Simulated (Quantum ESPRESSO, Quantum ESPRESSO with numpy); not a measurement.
## AgI: pressure against V/V0, fitted and tested on a withheld row

The database entry behind the starting cell differs from later determinations by our own check (about 0.3 % short), so it need not match the best structure at ambient conditions.

System: AgI, 1 Ag and 1 I in the cell, space group F-43m. Cell as run: a = 4.472, b = 4.472, c = 4.472 Å, angles 60.0, 60.0, 60.0°, 2 atoms. From the study “AgI: band edges against volume”.

Method: DFT LDA, scalar-relativistic, plane waves, GBRV ultrasoft pseudopotentials (Quantum ESPRESSO 7.5). Settings shared by all rows: cutoff 40 Ry, 6×6×6 k-mesh. A parabola through the 5 volumes nearest rest with the conduction minimum at Γ gives dE_g/dlnV = -0.12 eV at V/V0 = 1, and the pressures give a bulk modulus of 44 GPa there, so the gap moves by 3 meV/GPa. Semilocal functionals usually give gaps that are too small, and light masses that are too light along with them. Spin–orbit coupling is left out, which can shift and split bands of the heavier elements.

Symmetry fixes shape and sites; hole masses are thermal values and scatter by a few per cent.

The table, with one value held back:

| V/V0 | pressure (GPa) |
| --- | --- |
| 0.88 | 7.85 |
| 0.91 | 5.30 |
| 0.94 | 3.19 |
| 0.96 | ? |
| 0.98 | 0.93 |
| 1 | 0.00 |
| 1.02 | -0.82 |
| 1.04 | -1.55 |
| 1.06 | -2.19 |

Q: Fit the rows given and predict the pressure at V/V0 = 0.96.

**Law.** The bulk modulus is B = −dP/d ln V, and it changes with volume, so the pressure is fitted as a parabola in u = ln(V/0.98). In symbols, P = c0 + c1 u + c2 u², with pressure in GPa.

**Fit.** Least squares on 8 rows gives c0 = 0.92257, c1 = -49.6806 and c2 = 133.466.

| V/V0 | u | computed | fit | computed − fit |
| --- | --- | --- | --- | --- |
| 0.88 | -0.10763 | 7.85 | 7.816 | 0.034 |
| 0.91 | -0.074108 | 5.30 | 5.337 | -0.037 |
| 0.94 | -0.041673 | 3.19 | 3.225 | -0.035 |
| 0.98 | 0 | 0.93 | 0.923 | 0.007 |
| 1 | 0.020203 | 0.00 | -0.027 | 0.027 |
| 1.02 | 0.040005 | -0.82 | -0.851 | 0.031 |
| 1.04 | 0.059423 | -1.55 | -1.558 | 0.008 |
| 1.06 | 0.078472 | -2.19 | -2.154 | -0.036 |

At V = 0.98, where u = 0, the slope gives B = −dP/d ln V = 49.7 GPa. The fit crosses zero pressure at u = 0.0196, V = 0.9994.

**Prediction.** At V/V0 = 0.96, u = -0.020619, so the law predicts 2.004 GPa. The computed value is 1.99 GPa, 0.014 below the prediction (0.7 % of it). The row lies between fitted rows, so this is an interpolation. The miss is smaller than the rms residual of the fit, 0.029.

Measured cost of this study's runs, whether or not they are used above (Quantum ESPRESSO's pw.x, LDA, AgI, 2 atoms, cutoff 40 Ry), all on 4 MPI ranks of Arm Neoverse V2, shared host:

| run | k-mesh | dense mesh | runs | wall time |
| --- | --- | --- | --- | --- |
| SCF | 6×6×6 | – | 11 | 3.3 to 3.8 s each |
| cell relaxation | 6×6×6 | – | 1 | 19 s |
| states at fixed density | 14×14×14 | 14×14×14 | 9 | 11 s each |
| bands at fixed density | – | – | 18 | 5.5 to 11 s each |

Each time is that of one step. Some steps read the files of earlier runs, which need not all be listed here.

[Hosts, paths, dates, database ids (printed as entryN), source tags and the programs' standing remarks are cut or masked in the printed files.]
